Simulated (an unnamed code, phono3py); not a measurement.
# TePb (Fm-3m): thermal conductivity with phono3py, part 2 of 2

Wanted: the sensitivity of κ of TePb to the choices of the transport step.

What experiment has found for this phase:
- thermal conductivity 2.4 W/m/K near room temperature (given in “Ultralow thermal conductivity from transverse acoustic phonon suppression in distorted crystalline \alpha-MgAgSb”, 2020, arxiv:2001.07070)
- thermal conductivity 2.4 W/m/K near room temperature (given in “Ultralow thermal conductivity from transverse acoustic phonon suppression in distorted crystalline α-MgAgSb”, 2020, pmc:7029039)

phono3py 4.10.0; DFT LDA, scalar-relativistic, plane waves, PAW; phono3py on the unnamed code's force constants.

So far, κ at 300 K (W/m/K): step 2 (relaxation-time solution) 3.81; step 16 (solver LBTE) 4.53; step 17 (solver RTA with coherences (SMM19)) 3.88; step 18 (delta function Gaussian, sigma 0.01 THz) 3.91; step 19 (delta function Gaussian, sigma 1 THz) 3.01.

### 20. Two-phonon phase space, third order supercell 3×3×3, supercell 6×6×6

The two-phonon density of states counts the channels open to a mode, without matrix elements.

Input file phono3py.yaml:

```yaml
phono3py:
  version: "4.10.0"
  frequency_unit_conversion_factor: 15.633302
  symmetry_tolerance: 1.00000e-05

physical_unit:
  atomic_mass: "AMU"
  length: "angstrom"

space_group:
  type: "Fm-3m"
  number: 225
  Hall_symbol: "-F 4 2 3"

primitive_matrix:
- [  1.000000000000000,  0.000000000000000,  0.000000000000000 ]
- [  0.000000000000000,  1.000000000000000,  0.000000000000000 ]
- [  0.000000000000000,  0.000000000000000,  1.000000000000000 ]

supercell_matrix:
- [   3,   0,   0 ]
- [   0,   3,   0 ]
- [   0,   0,   3 ]

# [primitive_cell block left out]
unit_cell:
  lattice:
  - [     0.000000000000000,     3.189892505300000,     3.189892505300000 ] # a
  - [     3.189892505300000,     0.000000000000000,     3.189892505300000 ] # b
  - [     3.189892505300000,     3.189892505300000,     0.000000000000000 ] # c
  points:
  - symbol: Te # 1
    coordinates: [  0.500000000000000,  0.500000000000000,  0.500000000000000 ]
    mass: 127.600000
    reduced_to: 1
  - symbol: Pb # 2
    coordinates: [  0.000000000000000,  0.000000000000000,  0.000000000000000 ]
    mass: 207.200000
    reduced_to: 2

# [supercell block left out]
phonon_supercell_matrix:
- [   6,   0,   0 ]
- [   0,   6,   0 ]
- [   0,   0,   6 ]

# [phonon_primitive_cell block left out]
# [phonon_supercell block left out]
nac:
  born_effective_charge:
  - # 1 (Te)
    - [ -6.074779961624651,  0.000000000000000,  0.000000000000000 ]
    - [  0.000000000000000, -6.074779961624651,  0.000000000000000 ]
    - [  0.000000000000000,  0.000000000000000, -6.074779961624651 ]
  - # 2 (Pb)
    - [  6.074779961624651,  0.000000000000000,  0.000000000000000 ]
    - [  0.000000000000000,  6.074779961624651,  0.000000000000000 ]
    - [  0.000000000000000,  0.000000000000000,  6.074779961624651 ]
  dielectric_constant:
    - [ 33.078128008364942,  0.000000000000000,  0.000000000000000 ]
    - [  0.000000000000000, 33.078128008364935,  0.000000000000000 ]
    - [  0.000000000000000,  0.000000000000000, 33.078128008364949 ]
  unit_conversion_factor: 14.399645
```

The run is started by

```
phono3py phono3py.yaml --mesh 19 19 19 --jdos --gp 0 --num-freq-points 80
```

The job ended after 2.9 s (16 threads of Arm Neoverse V2, shared host; peak memory 0.22 GiB).

Joint density of states at Gamma against frequency; read off at these points:

```
frequency (THz)  absorption class (1/THz)  decay class (1/THz)
           0.00                         0                    0
           0.19                      16.8              0.00190
           0.37                      16.7              0.00758
           0.56                      18.3               0.0262
           0.65                      20.9               0.0471
           0.84                      14.1                0.119
           1.03                      12.6                0.206
           1.21                      11.7                0.306
           1.40                      14.0                0.473
           1.49                      30.1                0.746
           1.59                      13.5                 1.25
           1.77                      8.87                 1.79
           1.96                      7.88                 2.58
           2.15                      2.93                 3.57
           2.43                      1.09                 3.77
           2.61                     0.764                 4.34
           2.80                     0.561                 5.19
           2.99                     0.409                 5.71
           3.17                         0                 6.92
           3.36                         0                 8.07
           3.55                         0                 9.61
           3.83                         0                 10.6
           4.01                         0                 12.1
           4.20                         0                 12.8
           4.39                         0                 10.9
           4.57                         0                 11.9
           4.76                         0                 10.8
           4.95                         0                 9.10
           5.23                         0                 8.89
           5.41                         0                 8.12
           5.60                         0                 8.45
           5.79                         0                 6.98
           5.97                         0                 6.64
           6.16                         0                 4.88
           6.35                         0                 3.51
           6.53                         0                 1.10
           6.81                         0                0.381
           7.00                         0                0.362
           7.18                         0                0.151
           7.37                         0                    0
```

The most distinct maxima of the joint density of states at Gamma (absorption class) lie at 0.65 and 1.49 THz, the highest at 1.49 THz.

### 21. Without the dipole term, third order supercell 3×3×3, supercell 6×6×6

Dropping the dipole term tests how much its part of the interpolation matters for κ.

phono3py.yaml is that of step 20.

The run is started by

```
phono3py phono3py.yaml --mesh 17 17 17 --br --isotope --nonac --ts 100 300 600
```

The job ended after 9.9 s (16 threads; peak memory 0.22 GiB).

Numbers from this step:

```
κ at 300 K            : 3.959 W/m/K
κ xx, yy, zz at 300 K : 3.959, 3.959, 3.959 W/m/K
```

W/m/K. Kappa, by row:

```
T (K)     xx     yy     zz  yz  xz  xy
  100  11.83  11.83  11.83   0   0   0
  300  3.959  3.959  3.959   0   0   0
  600  1.986  1.986  1.986   0   0   0
```

κ at 300 K goes from 3.81 to 3.96 W/(m K). Only the interpolation between the solved wavevectors changes, and the fewer these are, the more it matters.

### 22. A changed mass, third order supercell 3×3×3, supercell 6×6×6

Changing one mass at fixed force constants separates the effect of mass from that of bonding.

phono3py.yaml is that of step 21.

The run is started by

```
phono3py phono3py.yaml --mesh 17 17 17 --br --mass 63.800 207.200 --ts 100 300 600
```

Elapsed: 8.9 s, on 16 threads; peak memory 0.22 GiB.

Numbers from this step:

```
κ at 300 K            : 4.248 W/m/K
κ xx, yy, zz at 300 K : 4.248, 4.248, 4.248 W/m/K
```

W/m/K. Kappa, by row:

```
T (K)     xx     yy     zz  yz  xz  xy
  100   13.5   13.5   13.5   0   0   0
  300  4.248  4.248  4.248   0   0   0
  600  2.114  2.114  2.114   0   0   0
```

Without isotope scattering in either run, κ at 300 K goes from 3.84 to 4.25 W/(m K).

### 23. Mass disorder, third order supercell 3×3×3, supercell 6×6×6

A typed mass variance takes the place of the natural one on the sites of one element, as a model of more or less disorder.

phono3py.yaml is that of step 22.

The run is started by

```
phono3py phono3py.yaml --mesh 17 17 17 --br --isotope --mv 0.1 1.944e-05 --ts 100 150 200 300 400 500 600 800
```

Wall time 10 s (16 threads); peak memory 0.22 GiB.

This step gave:

```
κ at 300 K            : 2.553 W/m/K
κ xx, yy, zz at 300 K : 2.553, 2.553, 2.553 W/m/K
```

W/m/K. Kappa, by row:

```
T (K)     xx     yy     zz  yz  xz  xy
  100  5.821  5.821  5.821   0   0   0
  150  4.362  4.362  4.362   0   0   0
  200  3.514  3.514  3.514   0   0   0
  300  2.553  2.553  2.553   0   0   0
  400  2.015  2.015  2.015   0   0   0
  500  1.669  1.669  1.669   0   0   0
  600  1.428  1.428  1.428   0   0   0
  800  1.111  1.111  1.111   0   0   0
```

κ at 300 K goes from 3.81 in the base run to 2.55 W/(m K).

### 24. An input with a fault, third order supercell 3×3×3, supercell 6×6×6

This input was changed on purpose, to see how the program answers.

phono3py.yaml is that of step 23.

The run is started by

```
phono3py phono3py.yaml --mesh 9 9 9 --br --freq-scale 0.5 --ts 300
```

Elapsed: 3 s, on 16 threads; peak memory 0.22 GiB.

The run finished. A setting was moved off its sound value on purpose, so it serves as a test and not as the result.

The fault put into the input: force constants scaled so that frequencies halve, the dipole term apart, with which κ at 300 K comes out at 0.439 W/(m K).

### 25. Outcome

```
κ at 300 K, RTA, natural isotopes, mesh 17×17×17 : 3.81 W/m/K
κ at 300 K, RTA, pure, mesh 17×17×17             : 3.84 W/m/K
κ at 300 K, LBTE, mesh 17×17×17                  : 4.53 W/m/K
κ at 300 K, with coherences, mesh 17×17×17       : 3.88 W/m/K
κ at 300 K, no dipole term, mesh 17×17×17        : 3.96 W/m/K
```

**Reading.** On these constants κ of TePb at 300 K is 3.81 W/(m K) in the base run, by relaxation time; smearing and coherences move that between 3.01 and 3.91. The full solution gives 4.53 W/(m K) (phono3py, mesh 17×17×17). On the same constants and mesh the unnamed code's figure, which includes its coherence part, and phono3py's, which doesn't, differ by up to 7.1 %; with phono3py's own coherence part added, which is defined differently, the largest difference is 0.30 %. The last step of the mesh series (25 to 31) moves κ at 300 K by +1.2 %, while the coarsest mesh gives 26 % of the densest value. Normal processes make 56 % of the three-phonon scattering at 300 K, weighting modes by their heat capacity. A boundary length of 0.3 µm leaves 94 % of κ at 300 K. A boundary length of 1 µm leaves 98 % of κ at 300 K. Scaling the mass of Te by 0.5 at fixed force constants, a model exercise, multiplies the isotope-free κ by 1.11. A mass variance of 0.1 on the Te sites leaves 67 % of the base value. A measured thermal conductivity near room temperature is 2.4 W/m/K (arxiv:2001.07070); the calculated 4.53 W/m/K differs by +89 %. The relaxed cell is 4 % smaller in volume than the database cell, which stiffens most phonons and usually raises κ; no run here tested that. Four-phonon, defect and boundary scattering, which are left out, would lower the calculated value; thermal expansion is left out too.

[Logs are printed without paths, hosts, clocks, repeated set-up lines and the standing remarks that a program may print on its own settings, such as how far it seeks lower states.]

[Hosts, paths, dates, database ids (printed as entryN), source tags and the programs' standing remarks are cut or masked in the printed files.]

[A step with changed settings may run another functional than the one named; its input shows which.]

[Pressures of single members of a volume series are the stress at the run's cutoff; with an incomplete basis they can lie off −dE/dV of the same runs, and they are not shown converged.]
